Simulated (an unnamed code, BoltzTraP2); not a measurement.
# TiO2 (Anatase): deformation potentials from strained cells

Wanted: volume and shear deformation potentials of TiO2 (Anatase), with elastic constants from the same runs.

Calculated with the unnamed code; DFT PBEsol, scalar-relativistic, plane waves, PAW.

### 1. The structure

The structure is tetragonal, space group I4_1/amd (No. 141). The conventional cell has a = 3.784 Å, b = 3.784 Å, c = 9.515 Å, α = 90.00°, β = 90.00°, γ = 90.00°. Ti has 6 O at 1.93 to 1.98 Å nearest. Nearest to O lie 3 Ti at 1.93 to 1.98 Å. Farther neighbours and most contacts between anions are not listed.

### 2. The cell as tabulated

The cell keeps its given size, so that the results do not carry the functional's error in volume. The ions relax in it.

input.yaml

```yaml
crystal:
  lattice:
    - [-1.8921, 1.8921, 4.7573]
    - [1.8921, -1.8921, 4.7573]
    - [1.8921, 1.8921, -4.7573]
  atoms:
    - { symbol: Ti, position: [0.0, 0.0, 0.0] }
    - { symbol: Ti, position: [0.75, 0.25, 0.5] }
    - { symbol: O, position: [0.2081, 0.2081, 0.0] }
    - { symbol: O, position: [0.9581, 0.4581, 0.5] }
    - { symbol: O, position: [0.5419, 0.0419, 0.5] }
    - { symbol: O, position: [0.7919, 0.7919, 0.0] }
kpoints:
  mp_grid: { grid: [10, 10, 10] }
hamiltonian:
  xc: pbesol
scf:
  occupations: { method: gaussian, width: 0.02 }
output:
  forces: true
  stress: true
  eigenvalues: true
  populations: true
relax:
  adjacent_minimum: "off"
  f_tol: 0.001
  max_steps: 60
```

Launch:

```bash
> dft run input.yaml --threads 4 --pin off --max-ram 16384MiB --backend cpu --events-out ev --progress --plain --runs-dir out
```

Numbers of over 12 decimals in the logs are rounded to 6 here.

What it wrote:

```text
[...]
- { symbol: O, position: [0.208037, 0.208037, 0] }
    - { symbol: O, position: [0.958037, 0.458037, 0.500000] }
    - { symbol: O, position: [0.541963, 0.041963, 0.500000] }
    - { symbol: O, position: [0.791963, 0.791963, 0] }
--- Löwdin populations: 6 sites ---
  site symbol       q [e]
     0     Ti     10.6681
     1     Ti     10.6681
     2      O      6.6244
     3      O      6.6244
     4      O      6.6244
     5      O      6.6244
  spilling = 0.003460 (of n_electrons = 48.000000)
[key lines of the parts left out:]
SCF converged after 5 iterations
Free energy (F): -7199.731365 eV
Fermi energy:    8.243843 eV
P = ⅓ Tr σ = -1.0281 GPa (-10.281 kbar)
```

The job ended after 8.1 s (4 threads of Arm Neoverse V2, shared host; peak memory 0.49 GiB; 31 s of CPU time).

Hardly anything moved in the relaxation; the energy changed by under 0.2 meV an atom.

This step gave:

```yaml
free_energy: -7199.7314 eV
pressure: -1.028 GPa
energy_per_atom: -1199.9552 eV
volume_per_atom: 11.35 Å³
vbm_k: 0, 0, 0.4
cbm_k: 0, 0, 0
gap_on_the_ground_state_mesh: 2.091 eV
direct_gap_on_the_ground_state_mesh: 2.421 eV
```

### 3. Curvature at the band edges

Central differences along 13 directions give the curvature at each extremum. Two step lengths are used, which the caption names.

input.yaml

```yaml
crystal:
  lattice:
    - [-1.8921, 1.8921, 4.7573]
    - [1.8921, -1.8921, 4.7573]
    - [1.8921, 1.8921, -4.7573]
  atoms:
    - { symbol: Ti, position: [0.0, 0.0, 0.0] }
    - { symbol: Ti, position: [0.75, 0.25, 0.5] }
    - { symbol: O, position: [0.2080370225, 0.2080370225, 0.0] }
    - { symbol: O, position: [0.9580370225, 0.4580370225, 0.5] }
    - { symbol: O, position: [0.5419629775, 0.0419629775, 0.5] }
    - { symbol: O, position: [0.7919629775, 0.7919629775, 0.0] }
kpoints:
  mp_grid: { grid: [10, 10, 10] }
hamiltonian:
  xc: pbesol
scf:
  occupations: { method: gaussian, width: 0.01 }
  n_extra_bands: 12
output:
  eigenvalues: true
  eigenstates:
    kpoints:
      - [0.0, 0.0, 0.0]
      - [-0.002409097, 0.002409097, 0.002409097]
      - [0.002409097, -0.002409097, 0.002409097]
      - [0.006057182, 0.006057182, -0.006057182]
      - [0.0, 0.0, 0.003406977]
      - [-0.003406977, 0.003406977, 0.0]
      - [0.002579586, 0.005986563, -0.002579586]
      - [-0.005986563, -0.002579586, 0.005986563]
      [... 151 more points cut here ...]
checkpoint:
  read: start.run
  write: ck
  compress: false
  write_wavefunctions: false
  write_every: 100000
```

What it wrote:

```text
Warning: checkpoint.read: basis.xc_grid differs: saved 2, current 1 (points along each axis for each point of the dense box; where the key is left out runs that use forces, runs that use the stress, dielectric runs by a finite field, finite-displacement phonons, runs of phonons.displacement_patterns under a GGA or a meta-GGA, phonons by method: dfpt, dielectric runs by the response, runs on support functions, runs on [...]
[...]
--- Band table (eV; the first three rows and the last of 102) ---
  k-point 0: bands = [... 20 lower, 6.4522, 6.4522, 6.7334, 6.7334, 9.2892, 10.0543, 11.2068, 11.2068, ... 8 higher]
  k-point 1: bands = [... 20 lower, 6.2367, 6.2429, 6.4709, 6.8621, 9.7277, 10.1162, 10.7919, 11.0387, ... 8 higher]
  k-point 2: bands = [... 20 lower, 5.6208, 6.0646, 6.6071, 6.9542, 10.1620, 10.3693, 10.5200, 10.8463, ... 8 higher]
  k-point 101: bands = [... 20 lower, 5.9432, 5.9432, 7.0905, 7.0905, 9.6578, 9.6578, 10.9889, 10.9889, ... 8 higher]
[key lines of the parts left out:]
SCF converged after 2 iterations
Free energy (F): -7199.731464 eV
Fermi energy:    8.243745 eV
```

Wall time 5.6 s (4 threads); peak memory 0.47 GiB.

This step gave:

```
free energy                     : -7199.7315 eV
gap                             : 2.074 eV
least direct gap at the extrema : 2.556 eV
```

Principal masses from central differences at 0.008 and 0.03 1/Å; none where several bands meet, where no mass tensor could be fitted or where the gap at the point is too small for a parabola. Band extrema:

| band | point | k1 | k2 | k3 | valleys in the zone | degeneracy | E - E_VBM (eV) | direct gap there (eV) | m1 (m_e) | m2 (m_e) | m3 (m_e) | DOS mass of one valley (m_e) | conductivity mass (m_e) | non-parabolicity (1/eV) |
| --- | --- | --- | --- | --- | --- | --- | --- | --- | --- | --- | --- | --- | --- | --- |
| conduction | Γ | 0 | 0 | 0 | 1 | 1 | 2.074 | 2.556 | 0.392 | 0.392 | 3.81 | 0.836 | 0.559 | - |
| valence | Γ-X 0.88 | 0 | 0 | 0.4378 | 4 | 1 | 0 | 3.235 | 0.903 | 1.68 | 2.2 | 1.49 | 1.39 | - |
| valence | M | -0.5 | -0.5 | -0.5 | 1 | 2 | -0.1247 | 2.567 | - | - | - | - | - | - |

The refined gap is 2.074 eV, 17 meV under the value on the ground-state mesh, which misses an extremum.

### 4. Strained cell: uniform, +0.5 %

Uniform scaling of the cell gives the volume potentials and the stiffness against it.

The cell differs from the one that the last finished run ended in (a 5.458 → 5.485 Å, b 5.458 → 5.485 Å, c 5.458 → 5.485 Å).

input.yaml

```yaml
crystal:
  lattice:
    - [-1.9015605, 1.9015605, 4.7810865]
    - [1.9015605, -1.9015605, 4.7810865]
    - [1.9015605, 1.9015605, -4.7810865]
  atoms:
    - { symbol: Ti, position: [0.0, 0.0, 0.0] }
    - { symbol: Ti, position: [0.75, 0.25, 0.5] }
    - { symbol: O, position: [0.2080370225, 0.2080370225, 0.0] }
    - { symbol: O, position: [0.9580370225, 0.4580370225, 0.5] }
    - { symbol: O, position: [0.5419629775, 0.0419629775, 0.5] }
    - { symbol: O, position: [0.7919629775, 0.7919629775, 0.0] }
kpoints:
  mp_grid: { grid: [8, 8, 8] }
hamiltonian:
  xc: pbesol
scf:
  occupations: { method: gaussian, width: 0.01 }
  n_extra_bands: 8
output:
  forces: true
  stress: true
  eigenvalues: true
  eigenstates:
    kpoints:
      - [0.0, 0.0, 0.0]
      - [-0.437827288, 0.437827288, 0.0]
      - [0.0, 0.0, -0.437827288]
  write_potential: true
  volumetric_format: npy
relax:
  adjacent_minimum: "off"
  f_tol: 0.002
  max_steps: 30
```

What it wrote:

```text
[...]
Crystal: 6 atoms, lattice volume = 69.152 Å³
Basis set: ecut = 420 eV, 1323 PW (Γ), exchange–correlation on 80×80×80 points (8 copies of the dense FFT grid, shifted against one another)
Bands: 32, of which v1, the nominal top of the filled ones, is band 24 counted from 1 (23 counted from 0)
Symmetry: 16 space group operations
[...]
--- Relaxed structure (4 steps of the walk, 4 accepted, 0 SCFs on fresh bases) ---
  F+E_penalty+E_count = -7199.71557900 eV   max|allowed force component| = 2.339e-4 eV/Å
  atoms:
    - { symbol: Ti, position: [0, 0, 0] }
    - { symbol: Ti, position: [0.75, 0.250000, 0.5] }
    - { symbol: O, position: [0.207421, 0.207421, 0] }
    - { symbol: O, position: [0.957421, 0.457421, 0.5] }
    - { symbol: O, position: [0.542579, 0.042579, 0.5] }
    - { symbol: O, position: [0.792579, 0.792579, 0] }
[key lines of the parts left out:]
SCF converged after 4 iterations
Free energy (F): -7199.715579 eV
Fermi energy:    8.017260 eV
P = ⅓ Tr σ = -3.8609 GPa (-38.609 kbar)
```

It took 8.5 s on 4 threads; peak memory 0.46 GiB; 31 s of CPU time.

Relaxation path:

| step | energy less that of the first step (eV) | largest force component (eV/Å) |
| --- | --- | --- |
| 1 | 0.0000 | 0.0871 |
| 2 | -0.0007 | 0.0475 |
| 3 | -0.0010 | 0.0003 |
| 4 | -0.0010 | 0.0002 |

The run keeps the 16 symmetry operations that it works with, so distortions that break them were not tested.

The relaxed structure:

```cif
data_structure
_symmetry_space_group_name_H-M 'P 1'
_symmetry_Int_Tables_number 1
_cell_length_a 5.4855
_cell_length_b 5.4855
_cell_length_c 5.4855
_cell_angle_alpha 139.435
_cell_angle_beta 139.435
_cell_angle_gamma 58.713
_cell_volume 69.15
loop_
_atom_site_label
_atom_site_type_symbol
_atom_site_fract_x
_atom_site_fract_y
_atom_site_fract_z
_atom_site_occupancy
Ti1 Ti 0.00000 0.00000 0.00000 1
Ti2 Ti 0.75000 0.25000 0.50000 1
O3 O 0.20742 0.20742 0.00000 1
O4 O 0.95742 0.45742 0.50000 1
O5 O 0.54258 0.04258 0.50000 1
O6 O 0.79258 0.79258 0.00000 1
```

From the run's Fermi level; bands 1 to 24 are filled. Levels at the listed points:

| k1 | k2 | k3 | band 22 (eV) | band 23 (eV) | band 24 (eV) | band 25 (eV) | band 26 (eV) | band 27 (eV) |
| --- | --- | --- | --- | --- | --- | --- | --- | --- |
| 0 | 0 | 0 | -1.765 | -1.464 | -1.464 | 1.052 | 1.796 | 2.946 |
| -0.4378 | 0.4378 | 0 | -2.629 | -1.207 | -1.011 | 2.17 | 2.352 | 2.613 |
| 0 | 0 | -0.4378 | -2.629 | -1.207 | -1.011 | 2.17 | 2.352 | 2.613 |

The pressure is -3.86 GPa.

First to last step the energy falls by 0.001 eV; the largest move, 0.006 Å, is that of O3 and 3 other atoms alike.

### 5. Strained cell: uniform, -0.5 %

The same strain reversed: the difference of the two runs gives the linear term.

The cell differs from the one that the last finished run ended in (a 5.485 → 5.431 Å, b 5.485 → 5.431 Å, c 5.485 → 5.431 Å).

input.yaml, as its differences from that of step 4:

```diff
@@ -2,5 +2,5 @@
   lattice:
-    - [-1.9015605, 1.9015605, 4.7810865]
-    - [1.9015605, -1.9015605, 4.7810865]
-    - [1.9015605, 1.9015605, -4.7810865]
+    - [-1.8826395, 1.8826395, 4.7335135]
+    - [1.8826395, -1.8826395, 4.7335135]
+    - [1.8826395, 1.8826395, -4.7335135]
   atoms:
```

What it wrote:

```text
[...]
Crystal: 6 atoms, lattice volume = 67.109 Å³
Basis set: ecut = 420 eV, 1283 PW (Γ), exchange–correlation on 80×80×80 points (8 copies of the dense FFT grid, shifted against one another)
Bands: 32, of which v1, the nominal top of the filled ones, is band 24 counted from 1 (23 counted from 0)
Symmetry: 16 space group operations
[...]
--- Relaxed structure (4 steps of the walk, 4 accepted, 0 SCFs on fresh bases) ---
  F+E_penalty+E_count = -7199.72831578 eV   max|allowed force component| = 8.068e-4 eV/Å
  atoms:
    - { symbol: Ti, position: [0, 0, 0] }
    - { symbol: Ti, position: [0.750000, 0.250000, 0.500000] }
    - { symbol: O, position: [0.208635, 0.208635, 0] }
    - { symbol: O, position: [0.958635, 0.458635, 0.5] }
    - { symbol: O, position: [0.541365, 0.041365, 0.5] }
    - { symbol: O, position: [0.791365, 0.791365, 0] }
[key lines of the parts left out:]
SCF converged after 4 iterations
Free energy (F): -7199.728316 eV
Fermi energy:    8.446517 eV
P = ⅓ Tr σ = 2.0236 GPa (20.236 kbar)
```

Wall time 7.7 s (4 threads); peak memory 0.46 GiB; 29 s of CPU time.

The steps of the relaxation:

| step | energy less that of the first step (eV) | largest force component (eV/Å) |
| --- | --- | --- |
| 1 | 0.0000 | 0.0913 |
| 2 | -0.0007 | 0.0498 |
| 3 | -0.0010 | 0.0008 |
| 4 | -0.0010 | 0.0008 |

Forces are held to the 16 operations that the run works with; a distortion that breaks them can't arise in this run.

The relaxed structure:

```xyz
6
Lattice="-1.8826 1.8826 4.7335 1.8826 -1.8826 4.7335 1.8826 1.8826 -4.7335" Properties=species:S:1:pos:R:3 pbc="T T T"
Ti    0.0000    0.0000    0.0000
Ti    0.0000    1.8826    2.3668
O     0.0000    0.0000    1.9752
O     0.0000    1.8826    4.3419
O     0.0000    1.8826    0.3916
O     0.0000    0.0000    7.4919
```

From the run's Fermi level; bands 1 to 24 are filled. Levels at the listed points:

| k1 | k2 | k3 | band 22 (eV) | band 23 (eV) | band 24 (eV) | band 25 (eV) | band 26 (eV) | band 27 (eV) |
| --- | --- | --- | --- | --- | --- | --- | --- | --- |
| 0 | 0 | 0 | -1.789 | -1.53 | -1.53 | 1.066 | 1.853 | 3.009 |
| -0.4378 | 0.4378 | 0 | -2.742 | -1.213 | -1.019 | 2.272 | 2.463 | 2.732 |
| 0 | 0 | -0.4378 | -2.742 | -1.213 | -1.019 | 2.272 | 2.463 | 2.732 |

The pressure is 2.02 GPa.

### 6. Strained cell: along x, +0.5 %

A stretch along x gives the potentials and stresses for that axis.

input.yaml, as its differences from that of step 5:

```diff
@@ -2,5 +2,5 @@
   lattice:
-    - [-1.8826395, 1.8826395, 4.7335135]
-    - [1.8826395, -1.8826395, 4.7335135]
-    - [1.8826395, 1.8826395, -4.7335135]
+    - [-1.9015605, 1.8921, 4.7573]
+    - [1.9015605, -1.8921, 4.7573]
+    - [1.9015605, 1.8921, -4.7573]
   atoms:
```

What it wrote:

```text
[...]
Crystal: 6 atoms, lattice volume = 68.466 Å³
Basis set: ecut = 420 eV, 1323 PW (Γ), exchange–correlation on 80×80×80 points (8 copies of the dense FFT grid, shifted against one another)
Bands: 32, of which v1, the nominal top of the filled ones, is band 24 counted from 1 (23 counted from 0)
Symmetry: 8 space group operations
[...]
F+E_penalty+E_count = -7199.72662467 eV   max|allowed force component| = 6.260e-4 eV/Å
  atoms:
    - { symbol: Ti, position: [-0.000527742, -0.000527742, 0] }
    - { symbol: Ti, position: [0.750528, 0.250528, 0.500000] }
    - { symbol: O, position: [0.208072, 0.208072, 0] }
    - { symbol: O, position: [0.958011, 0.458011, 0.500000] }
    - { symbol: O, position: [0.541928, 0.041928, 0.500000] }
    - { symbol: O, position: [0.791989, 0.791989, 0] }
[key lines of the parts left out:]
SCF converged after 4 iterations
Free energy (F): -7199.726625 eV
Fermi energy:    8.154416 eV
P = ⅓ Tr σ = -2.0730 GPa (-20.730 kbar)
```

Run time: 13 s. Hardware: 4 threads; peak memory 0.5 GiB.

The steps of the relaxation:

| step | energy less that of the first step (eV) | largest force component (eV/Å) |
| --- | --- | --- |
| 1 | 0.0000 | 0.1216 |
| 2 | -0.0004 | 0.0667 |
| 3 | -0.0006 | 0.0007 |
| 4 | -0.0006 | 0.0006 |

The run keeps the 8 symmetry operations that it works with, so distortions that break them were not tested.

Final coordinates:

```cif
data_structure
_symmetry_space_group_name_H-M 'P 1'
_symmetry_Int_Tables_number 1
_cell_length_a 5.4615
_cell_length_b 5.4615
_cell_length_c 5.4615
_cell_angle_alpha 139.248
_cell_angle_beta 139.460
_cell_angle_gamma 58.835
_cell_volume 68.47
loop_
_atom_site_label
_atom_site_type_symbol
_atom_site_fract_x
_atom_site_fract_y
_atom_site_fract_z
_atom_site_occupancy
Ti1 Ti 0.99947 0.99947 0.00000 1
Ti2 Ti 0.75053 0.25053 0.50000 1
O3 O 0.20807 0.20807 0.00000 1
O4 O 0.95801 0.45801 0.50000 1
O5 O 0.54193 0.04193 0.50000 1
O6 O 0.79199 0.79199 0.00000 1
```

From the run's Fermi level; bands 1 to 24 are filled. Levels at the listed points:

| k1 | k2 | k3 | band 22 (eV) | band 23 (eV) | band 24 (eV) | band 25 (eV) | band 26 (eV) | band 27 (eV) |
| --- | --- | --- | --- | --- | --- | --- | --- | --- |
| 0 | 0 | 0 | -1.748 | -1.485 | -1.484 | 1.053 | 1.818 | 2.917 |
| -0.4378 | 0.4378 | 0 | -2.666 | -1.202 | -1.008 | 2.212 | 2.393 | 2.656 |
| 0 | 0 | -0.4378 | -2.666 | -1.202 | -1.008 | 2.212 | 2.393 | 2.656 |

From the first step to the last the energy fell by 0.001 eV, and the largest move was 0.005 Å (Ti1 and 1 other atom alike).

### 7. Strained cell: along x, -0.5 %

The same strain reversed: the difference of the two runs gives the linear term.

input.yaml, as its differences from that of step 6:

```diff
@@ -2,5 +2,5 @@
   lattice:
-    - [-1.9015605, 1.8921, 4.7573]
-    - [1.9015605, -1.8921, 4.7573]
-    - [1.9015605, 1.8921, -4.7573]
+    - [-1.8826395, 1.8921, 4.7573]
+    - [1.8826395, -1.8921, 4.7573]
+    - [1.8826395, 1.8921, -4.7573]
   atoms:
```

What it wrote:

```text
[...]
Crystal: 6 atoms, lattice volume = 67.785 Å³
Basis set: ecut = 420 eV, 1315 PW (Γ), exchange–correlation on 80×80×80 points (8 copies of the dense FFT grid, shifted against one another)
Bands: 32, of which v1, the nominal top of the filled ones, is band 24 counted from 1 (23 counted from 0)
Symmetry: 8 space group operations
[...]
F+E_penalty+E_count = -7199.73228684 eV   max|allowed force component| = 1.477e-3 eV/Å
  atoms:
    - { symbol: Ti, position: [0.000535964, 0.000535964, 0] }
    - { symbol: Ti, position: [0.749464, 0.249464, 0.500000] }
    - { symbol: O, position: [0.208003, 0.208003, 0] }
    - { symbol: O, position: [0.958039, 0.458039, 0.500000] }
    - { symbol: O, position: [0.541997, 0.041997, 0.5] }
    - { symbol: O, position: [0.791961, 0.791961, 0] }
[key lines of the parts left out:]
SCF converged after 4 iterations
Free energy (F): -7199.732287 eV
Fermi energy:    8.305211 eV
P = ⅓ Tr σ = 0.0682 GPa (0.682 kbar)
```

Wall time 13 s (4 threads); peak memory 0.5 GiB.

Relaxation path:

| step | energy less that of the first step (eV) | largest force component (eV/Å) |
| --- | --- | --- |
| 1 | 0.0000 | 0.1252 |
| 2 | -0.0004 | 0.0689 |
| 3 | -0.0006 | 0.0015 |
| 4 | -0.0006 | 0.0015 |

The run keeps the 8 symmetry operations that it works with, so distortions that break them were not tested.

Final coordinates:

```
Ti O
1.0
    -1.88264    1.89210    4.75730
     1.88264   -1.89210    4.75730
     1.88264    1.89210   -4.75730
Ti O
2 4
Direct
  0.00054 0.00054 0.00000
  0.74946 0.24946 0.50000
  0.20800 0.20800 0.00000
  0.95804 0.45804 0.50000
  0.54200 0.04200 0.50000
  0.79196 0.79196 0.00000
```

From the run's Fermi level; bands 1 to 24 are filled. Levels at the listed points:

| k1 | k2 | k3 | band 22 (eV) | band 23 (eV) | band 24 (eV) | band 25 (eV) | band 26 (eV) | band 27 (eV) |
| --- | --- | --- | --- | --- | --- | --- | --- | --- |
| 0 | 0 | 0 | -1.772 | -1.509 | -1.508 | 1.067 | 1.833 | 2.962 |
| -0.4378 | 0.4378 | 0 | -2.703 | -1.218 | -1.021 | 2.23 | 2.421 | 2.689 |
| 0 | 0 | -0.4378 | -2.703 | -1.218 | -1.021 | 2.23 | 2.421 | 2.689 |

First to last step the energy falls by 0.001 eV; the largest move, 0.005 Å, is that of Ti1 and 1 other atom alike.

### 8. Strained cell: along z, +0.5 %

A stretch along z gives the potentials and stresses for that axis.

input.yaml, as its differences from that of step 7:

```diff
@@ -2,5 +2,5 @@
   lattice:
-    - [-1.8826395, 1.8921, 4.7573]
-    - [1.8826395, -1.8921, 4.7573]
-    - [1.8826395, 1.8921, -4.7573]
+    - [-1.8921, 1.8921, 4.7810865]
+    - [1.8921, -1.8921, 4.7810865]
+    - [1.8921, 1.8921, -4.7810865]
   atoms:
```

What it wrote:

```text
[...]
Crystal: 6 atoms, lattice volume = 68.466 Å³
Basis set: ecut = 420 eV, 1315 PW (Γ), exchange–correlation on 80×80×80 points (8 copies of the dense FFT grid, shifted against one another)
Bands: 32, of which v1, the nominal top of the filled ones, is band 24 counted from 1 (23 counted from 0)
Symmetry: 16 space group operations
[...]
--- Relaxed structure (4 steps of the walk, 4 accepted, 0 SCFs on fresh bases) ---
  F+E_penalty+E_count = -7199.72963062 eV   max|allowed force component| = 2.483e-4 eV/Å
  atoms:
    - { symbol: Ti, position: [0, 0, 0] }
    - { symbol: Ti, position: [0.750000, 0.25, 0.500000] }
    - { symbol: O, position: [0.207414, 0.207414, 0] }
    - { symbol: O, position: [0.957414, 0.457414, 0.500000] }
    - { symbol: O, position: [0.542586, 0.042586, 0.500000] }
    - { symbol: O, position: [0.792586, 0.792586, 0] }
[key lines of the parts left out:]
SCF converged after 4 iterations
Free energy (F): -7199.729631 eV
Fermi energy:    8.166482 eV
P = ⅓ Tr σ = -1.8205 GPa (-18.205 kbar)
```

It took 8.6 s on 4 threads; peak memory 0.46 GiB.

(Continued in part 2 of 2.)

[Launcher and loader lines and one remark on files are left out of these logs.]

[Logs are printed without paths, hosts, clocks, repeated set-up lines and the standing remarks that a program may print on its own settings, such as how far it seeks lower states.]

[Hosts, paths, dates, database ids (printed as entryN), source tags and the programs' standing remarks are cut or masked in the printed files.]
